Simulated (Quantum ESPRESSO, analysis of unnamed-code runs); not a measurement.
**LaNbO4 (I4_1/a):H_i (+1), modes by finite differences (Quantum ESPRESSO)**

The cell holds 49 atoms: 8 La, 8 Nb, 32 O and 1 H. Cell: a = 7.538 Å, b = 7.538 Å, c = 11.317 Å, α = 90.0°, β = 90.0°, γ = 90.0°. It derives from LaNbO4. Nearest the centre at fractional (0.000, 1.000, 0.285): H49 at 0.91 Å, O27 at 1.75 Å, O22 at 1.86 Å, O17 at 2.12 Å, O32 at 2.20 Å, O35 at 2.33 Å, O46 at 2.35 Å, Nb9 at 2.51 Å. The cell carries charge +1.

```
method               : Quantum ESPRESSO plane-wave DFT, LDA, GBRV 1.5 LDA potentials; relaxation of all atoms of a defect supercell at fixed charge in a uniform background (and 2 further levels or steps)
program              : Quantum ESPRESSO 7.5 and analysis of the unnamed code runs 0.2.0
settings of one run  : cutoff 612.256 eV, 200 bands, valence H: 1.0, Nb: 13.0, La: 11.0, O: 6.0 e, potential kinds H: us, Nb: us, La: us, O: us, LDA form PZ81
cost                 : 43 runs, 70 min in all on 4 MPI ranks of Arm Neoverse V1, shared host (the runs of this entry)
notes                : The cell carries charge +1 in a uniform background. The program’s warnings: negative rho. Limits: harmonic modes at zero temperature, one cell at the zone centre, and LDA’s own bond lengths, which move frequencies by a few per cent; hydrogen in a bridge or a short hydrogen bond is strongly anharmonic, and modes on the outer displaced atoms depend on the cut.
atoms displaced      : 7
highest modes        : 3196, 987, 884, 741 cm⁻¹
highest mode lies on : H49, share 0.94
```

The highest mode lies at 3196 cm⁻¹, with a share of 0.94 on H49. In the relaxed cell the nearest neighbours of H49 are O27 at 1.01 Å, O22 at 1.82 Å and O35 at 2.44 Å.

[Logs are printed without paths, hosts, clocks, repeated set-up lines and the standing remarks that a program may print on its own settings, such as how far it seeks lower states.]

[Hosts, paths, dates, database ids (printed as entryN), source tags and the programs' standing remarks are cut or masked in the printed files.]
